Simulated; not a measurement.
# In_i (6-fold void) in In2O3 (R-3c), charge +2, part 2 of 2

Wanted: the geometry of In_i (6-fold void) at charge +2 in In2O3 (R-3c), and the states that it brings. We take a cell of 80 host atoms with 1 In put in.

Plane-wave PAW DFT, r2SCAN; relaxation and single points of a defect supercell at fixed charge in a uniform background.

So far: Set-up; Relaxing the atoms, r2SCAN.

**3. Single point**

Level of this step: plane-wave PAW DFT, r2SCAN; single point of a charged defect supercell on the structure relaxed with r2SCAN; PAW set soft_1.

Defect states can disperse in a cell of this size, so the energy is taken again at a 2×2×2 shifted mesh, on the relaxed structure. This run also reports how far each state near the gap is spread, and the spin density at the nuclei.

The sampling is now a 2×2×2 shifted mesh.

Contents of qp2_M1.point/input.yaml:

```yaml
crystal:
  checkpoint: "../qp2_M1.relax.run"
  host: checkpoint
total_charge: 2
basis:
  ecutwfc: 500
  xc_grid: 2
hamiltonian:
  xc: r2scan
  pseudopotentials: { kind: paw, paw: { folder: soft_1 } }
kpoints:
  mp_grid: { grid: [2, 2, 2], shift: [0.5, 0.5, 0.5] }
magnetization:
  spin_polarized: true
  initial_magnetization: 1
  spin_locking: { lock_magnetization: hard }
scf:
  occupations: { method: fermi_dirac, width: 0.01 }
  max_iter: 80
output:
  forces: true
  eigenvalues: true
  charged_corrections:
    epsilon: [5.22, 5.22, 4.98]
    static_epsilon: [12.14, 12.14, 15.15]
    defect_position: [0.266581, 0.22134, 0.262079]
  eigenstates: { localisation: true }
  populations: true
  efg: {}
  band_densities: [{ bands: [v1, v1] }, { bands: [c1, c1] }]
  write_density: true
  write_potential: true
  volumetric_format: npy
checkpoint:
  read: "../qp2_M1.relax.run"
  write: "../qp2_M1.point.run"
  compress: false
  write_wavefunctions: false
  write_every: 100000
```

Command:

```sh
$ dft run input.yaml --threads 8 --pin off --max-ram 15073MiB --backend cpu --events-out ev --progress --plain --runs-dir out
```

Numbers of over 12 decimals in the logs are rounded to 6 here.

The log of the run:

```text
[...]
crystal.checkpoint: the structure is that of <dir>, a `relax` run, at its step 6: its result, under r2scan at a charge of 2 e; 81 atoms read, 0 with a starting moment; crystal.structure_sha256 for this input is
In: output.efg is read without spin–orbit coupling, which moves field gradients at and beside such atoms by some per cent and up to a factor of two; PAW files take it under magnetization.noncollinear and magnetization.spin_orbit
[...]
Crystal: 81 atoms, lattice volume = 1020.616 Å³
Basis set: ecut = 500 eV, 25859 PW (Γ), exchange–correlation on 180×180×180 points (8 copies of the dense FFT grid, shifted against one another)
Bands: 439, of which v1, the nominal top of the filled ones, is band 358 counted from 1 (357 counted from 0)
Symmetry: 1 space group operations
[...]
k-points: 4 of 8 (time reversal used)
[...]
Stability of the state it starts from, as read at its close in the collinear treatment: not read, because the mixer in use, unlike msr1, does not test its closes by its own steps (another_mixer); its run was given moments
Starting moments: Σ|m| = 1 μB on 81 of 81 sites; this step starts from the density that it was given
[...]
SCF iter   9: F=-212524.922196 eV  HF=-212524.922196 eV  |F-HF|=1.41e-8  |Δ(HF+E_count)|=   4.58e-8  Δρ=9.76e-7 (↑9.72e-7 ↓9.76e-7)  dr2=2.64e-8  dr2_τ=2.62e-10  dr2_m=2.27e-10  M=1.000 μB ∫|m|=1.058 μB  ethr=1.10e-11  ⟨swp⟩=6.5  Hψ=17440  notcnv=0
SCF 1 converged in 9 iterations: F = -212524.922196 eV  dr2 = 2.64e-8
[...]
this state was not tested for a lower state beside it, because the mixer in use, unlike msr1, does not test its closes by its own steps (another_mixer; see scf.mixing.algorithm and scf.lower_state_search)
SCF converged after 9 iterations
Magnetization: 1.0000 μB (358.0000 up, 357.0000 down)
Absolute magnetization: 1.0348 μB (∫|ρ↑−ρ↓|, with the PAW one-centre terms)
[...]
Per-site moments (μB) at R_I (Å): [(0.0041081, 0.862771), (0.00364647, 0.856131), (0.00410714, 0.862754), [... 78 left out ...]
Free energy (F): -212524.922196 eV
[...]
Internal energy: -212524.922196 eV  (E = F + TS)
E sigma→0 (E₀):  -212524.922196 eV
Fermi energy:    11.419817 (↑ 12.193841, ↓ 9.892270) eV
[...]
--- Forces (eV/Å), atoms counted from 1 ---
  atom   1  In    -0.00174223     0.00054971    -0.02090116
  atom   2  In    -0.00017628     0.00040973    -0.00905641
  atom   3  In    -0.00165205     0.00206438     0.02184882
  [... 1 atom left out ...]
  atom   5  O     -0.03839401    -0.01687378    -0.00690736
  atom   6  O      0.00422103     0.04289942    -0.00687847
  atom   7  O      0.03527716    -0.02545966    -0.00573835
  atom   8  O      0.03969919     0.01797784     0.00699923
  atom   9  O     -0.03442656     0.02417724     0.00640931
  atom  10  O     -0.00529967    -0.04210993     0.00673664
  [... 11 atoms left out ...]
  atom  22  In    -0.02396833     0.01135160    -0.00377007
  [... 58 atoms left out ...]
  atom  81  In     0.00069985     0.00056028     0.00032195
  max |Σ_I F_I| component: 1.83e-4 eV/Å
--- PAW observables at the nuclei: V_zz in 10²¹ V/m², potentials from the cell's mean, atoms counted from 1 ---
  atom   1  In V_zz =    +0.558464   η = 0.0073   by run symmetry: allowed
            electrostatic potential = -7942.577607 V   contact ρ = 1198067.299715 e/Å³   contact ρ_s (e/Å³): all electrons +3.098865, valence +3.011491
  [... 2 lines on atoms farther from the defect left out ...]
  atom   3  In V_zz =    +0.560509   η = 0.0225   by run symmetry: allowed
[...]
atom   5  O  V_zz =    -3.537573   η = 0.5996   by run symmetry: allowed
[...]
atom   6  O  V_zz =    -3.538276   η = 0.6009   by run symmetry: allowed
[...]
atom   7  O  V_zz =    -3.541072   η = 0.6015   by run symmetry: allowed
[...]
atom   8  O  V_zz =    -3.537322   η = 0.6030   by run symmetry: allowed
[...]
atom   9  O  V_zz =    -3.538213   η = 0.6003   by run symmetry: allowed
[...]
atom  10  O  V_zz =    -3.538474   η = 0.6001   by run symmetry: allowed
[...]
atom  22  In V_zz =    +7.044696   η = 0.8335   by run symmetry: allowed
[...]
atom  81  In V_zz =    +0.361074   η = 0.0272   by run symmetry: allowed
[...]
F Makov-Payne    = n/a  (the rows are of the electrons' constant alone; dft place-levels tells what screens the charge)
[...]
--- Band table (eV; the first three rows and the last of 8) ---
[...]
[... further k-points left out ...]
--- Löwdin populations: 81 sites ---
  site symbol       q [e]    m [muB]
     0     In     11.7704     0.0188
     1     In     11.7326     0.0193
     2     In     11.7704     0.0188
  [... 1 atom left out ...]
     4      O      6.7675     0.0119
     5      O      6.7675     0.0119
     6      O      6.7675     0.0119
     7      O      6.7675     0.0119
     8      O      6.7675     0.0119
     9      O      6.7675     0.0119
  [... 11 atoms left out ...]
    21     In     11.7405     0.0188
  [... 58 atoms left out ...]
    80     In     11.8073     0.0177
  spilling = 0.003644 (of n_electrons = 715.000000)
--- Band densities, each state counted as filled ---
  window                                       electrons  max residual (eV)  cut levels
  bands: [v1, v1]                    1.000000 + 1.000000             1.3e-4           0
  bands: [c1, c1]                    1.000000 + 1.000000             1.2e-4           0
```

Elapsed: 4.5 min, on 8 threads of Arm Neoverse V2, shared host; peak memory 11 GiB; 35 min of CPU time.

Under r2SCAN at a 2×2×2 shifted mesh the largest force component on this structure is 0.04 eV/Å.

States next to the filling edge at the first k-point, on the run's own zero (eigenstates.tsv). The participation number counts the atoms that a state is spread over, of 81; bands count from 0.

```csv
spin,band,energy (eV),occupation,participation,largest share on,share
down,351,8.735,1.00,30.4,O47,0.09
down,352,8.761,1.00,34.0,O66,0.06
down,353,8.761,1.00,34.0,O38,0.05
down,354,8.787,1.00,41.9,O75,0.04
down,355,8.831,1.00,27.6,O18,0.08
down,356,8.831,1.00,27.6,O26,0.08
down,357,10.940,0.00,80.3,In2,0.01
down,358,12.774,0.00,79.0,In2,0.02
down,359,13.866,0.00,49.2,In81,0.05
down,360,14.100,0.00,54.5,In22,0.04
down,361,14.100,0.00,54.5,In14,0.05
up,352,8.744,1.00,33.9,O66,0.06
up,353,8.744,1.00,33.9,O38,0.05
up,354,8.771,1.00,41.8,O75,0.04
up,355,8.813,1.00,27.6,O18,0.08
up,356,8.813,1.00,27.6,O26,0.08
up,357,10.903,1.00,80.2,In2,0.01
up,358,12.739,0.00,78.8,In2,0.02
up,359,13.820,0.00,48.9,In81,0.05
up,360,14.063,0.00,53.8,In22,0.04
up,361,14.063,0.00,53.9,In14,0.05
up,362,14.202,0.00,50.3,In1,0.06
```

Löwdin populations of the atoms near the centre, and their excess over far atoms of the same element, which can also hold differences between inequivalent host sites (the log counts sites from 0):

```csv
atom,distance from the centre (Å),electrons,excess
In81,0.27,11.807,0.076
O8,1.98,6.767,-0.006
O7,1.99,6.767,-0.006
O6,2.18,6.767,-0.006
O10,2.19,6.767,-0.006
O9,2.36,6.767,-0.006
O5,2.37,6.767,-0.006
In3,2.67,11.770,0.039
```

The atoms' spheres hold 0.53 of the 1 μB, none over 0.02 μB.

Isotropic hyperfine couplings from the contact spin densities (Fermi contact term with core polarisation, no dipolar part), the largest:

```csv
atom,isotope,distance from the centre (Å),contact spin density (e/Å³),A (MHz)
In81,115In,0.27,3.58,523.3
In1,115In,2.67,3.10,452.5
In3,115In,2.67,3.10,452.4
In42,115In,3.43,2.85,415.7
In24,115In,3.54,2.85,415.7
In12,115In,3.39,2.85,415.6
In14,115In,3.16,2.85,415.6
In44,115In,3.13,2.85,415.6
In22,115In,3.01,2.85,415.5
In2,115In,5.53,2.74,400.5
```

Spin density in the ac plane at fractional y = 0.221, through the centre, with atoms of O and In within 0.45 Å of it.

Values in units of 1e-2 e/Å³, 13 rows by 16 columns, each cell a mean:
```
 0.1  0.1  0.4  0.1  0.1  0.1  0.1  0.1  0.1  0.0  0.2  0.0  0.1  0.1  0.3  0.1
 0.0  0.1  0.0  0.0  0.1  0.2  0.2  0.1  0.1  0.1  0.0  0.0  0.1  0.2  0.1  0.0
 0.1  0.1  0.1  0.1  0.1  0.1  0.0  0.0  0.1  0.1  0.1  0.1  0.1  0.1  0.0  0.0
 0.1  0.1  0.1  0.1  0.1  0.0  0.0  0.0  0.0  0.1  0.1  0.2  0.1  0.1  0.0  0.0
 0.0  0.2  0.0  0.1  0.1  0.0  0.0  0.0  0.0  0.1  0.0  0.1  0.1  0.0  0.0  0.0
 0.1  0.1  0.1  0.2  0.1  0.6  0.5  0.1  0.0  0.0  0.1  0.1  0.1  0.3  0.4  0.1
 0.1  0.0  0.2  0.1  0.1  0.2  0.7  0.1  0.1  0.0  0.2  0.1  0.1  0.2  1.2  0.2
 0.0  0.1  0.1  0.0  0.1  0.2  0.1  0.0  0.1  0.1  0.0  0.0  0.1  0.2  0.1  0.0
 0.1  0.1  0.2  0.2  0.2  0.1  0.1  0.1  0.1  0.1  0.0  0.0  0.1  0.2  0.1  0.1
 0.1  0.1  0.2  0.1 -0.1  0.1  0.0  0.0  0.1  0.2  0.1  0.1  0.1  0.1  0.0  0.0
 0.1  0.2  0.3  0.4  0.1  0.2  0.1  0.0  0.1  0.2  0.0  0.1  0.1  0.0  0.0  0.0
 0.0  0.1  0.1  0.3  0.1  0.7  0.1  0.1  0.0  0.0  0.1  0.1  0.0  0.1  0.0  0.0
 0.1  0.1  0.2  0.1  0.1  1.1  0.7  0.1  0.1  0.2  0.2  0.1  0.0  0.7  1.0  0.1
```
Columns run along a (11.6 Å), rows up along c (11.6 Å). Atoms in or near the plane, at fractional coordinates: O at (0.36, 0.04), In at (0.18, 0.68), O at (0.37, 0.54), O at (0.13, 0.96), In at (0.68, 0.18), O at (0.87, 0.02), In at (0.68, 0.68), O at (0.88, 0.52), O at (0.62, 0.98), In at (0.25, 0.25).

Valence density in the ac plane at fractional y = 0.221, through the centre, with atoms of O and In within 0.45 Å of it. It is the smooth field of the valence electrons, not physical close to the nuclei.

Ten steps, logarithmic in the rise over the least value, from '0' (0.0 e/Å³) to '9' (7.6 e/Å³), each cell a mean:
```
223688642124565321246775322468753
111357643222332210113454322334442
000123432234321100000122223443221
000000111134442100000000012344311
111110000013443211111100001234432
223332100001234322233321000123443
324677520000123332246764100012344
223689863111011222247997421000123
112478974344321111125798632221111
111235664467763111233466544554311
112343333368996322356543334788642
223466531236887422357774223589963
212467642123455421135775322357764
111235543222232211012344322233443
100113333222332110000112223333221
000113555322333210000000012344311
111123688743444311111100001234321
122223689985445432233321000134432
223433368986334432257763100013443
235675334664322222247997410001233
124687633444321111125898632211111
113467643577642111233466544553211
123454433479974212356543335798531
124676422258986322367763224799852
```
Columns run along a (11.6 Å), rows up along c (11.6 Å). Atoms in or near the plane, at fractional coordinates: O at (0.36, 0.04), In at (0.18, 0.68), O at (0.37, 0.54), O at (0.13, 0.96), In at (0.68, 0.18), O at (0.87, 0.02), In at (0.68, 0.68), O at (0.88, 0.52), O at (0.62, 0.98), In at (0.25, 0.25).

Electrostatic potential energy in the ac plane at fractional y = 0.221, through the centre, with atoms of O and In within 0.45 Å of it. With pseudopotentials it is smooth inside the atoms' cores, unlike the true potential.

Ten even steps from '0' (-26 eV) to '9' (15 eV), each cell a mean:
```
999610488888658999986238998852269
999974588877899999999989987788899
999999999764578999999999986557899
999999999874458999999999997545789
999899999987667899999999999876789
987667899999888899876689999998889
985211479999999999841125899999999
986200037999999999851001589999999
998610014899999999984100269999999
999874225752369999998632368768999
999998777860005999986677788301589
899855899996202898883138999710059
999963589988877999997427999973259
999998789987789999999999987788999
999988888887778899999999987557899
999986434688777899999999998645789
999985100157888899989999999876789
888887300004888998866689999998888
876567630002789999741136899999999
873113675324789999840001589999999
985100268877889999974100279999999
998521258832589999998532368779999
999875568820028999976787787102799
998425888972005988861159998400179
```
Columns run along a (11.6 Å; values clipped at the 3rd and 97th percentile), rows up along c (11.6 Å). Atoms in or near the plane, at fractional coordinates: O at (0.36, 0.04), In at (0.18, 0.68), O at (0.37, 0.54), O at (0.13, 0.96), In at (0.68, 0.18), O at (0.87, 0.02), In at (0.68, 0.68), O at (0.88, 0.52), O at (0.62, 0.98), In at (0.25, 0.25).

**4. Summary of results**

| Quantity | Value |
| --- | --- |
| charge | +2 |
| total moment | 1.00 μB, locked in the input |
| energy gained in the first finished relaxation of this state as set up | 9.46 eV, from the start as set up |
| largest displacement from the places given at the start | 0.57 Å |
| neighbours of In81 | O 2.17, O 2.17, O 2.17, O 2.17, O 2.17, O 2.17 Å |
| states at the filling edge | highest filled above lowest empty |

At charge +2 the cell relaxes by 9.46 eV from its start (a figure that depends in part on that start) in its first finished relaxation; after the last one (r2SCAN) atoms stand up to 0.57 Å from the places given at the start. The energy fell by 9.456 eV from the randomly displaced start; against the sites as typed, In3 ends farthest off, by 0.57 Å, once the mean shift is taken out. Under r2SCAN at a 2×2×2 shifted mesh, the highest filled level lies above the lowest empty one, over k-points or spin channels, under a smearing of 0.01 eV. Under r2SCAN the spin or a carrier reads as spread out; as far as it is, those hyperfine couplings shrink as the cell grows and aren't those of a centre alone. Limits: r2SCAN makes the gap too small and tends to spread out bound carriers; spin–orbit coupling, which can matter with heavy atoms, is left out.

[Logs are printed without paths, hosts, clocks, repeated set-up lines and the standing remarks that a program may print on its own settings, such as how far it seeks lower states.]

[Hosts, paths, dates, database ids (printed as entryN), source tags and the programs' standing remarks are cut or masked in the printed files.]

[A defect's name tells the site on which it was built; relaxed atoms can leave that site.]

[For some hosts the program warned that the k-mesh of the response run may be too coarse for force constants and the static dielectric constant; such warnings are not shown here.]
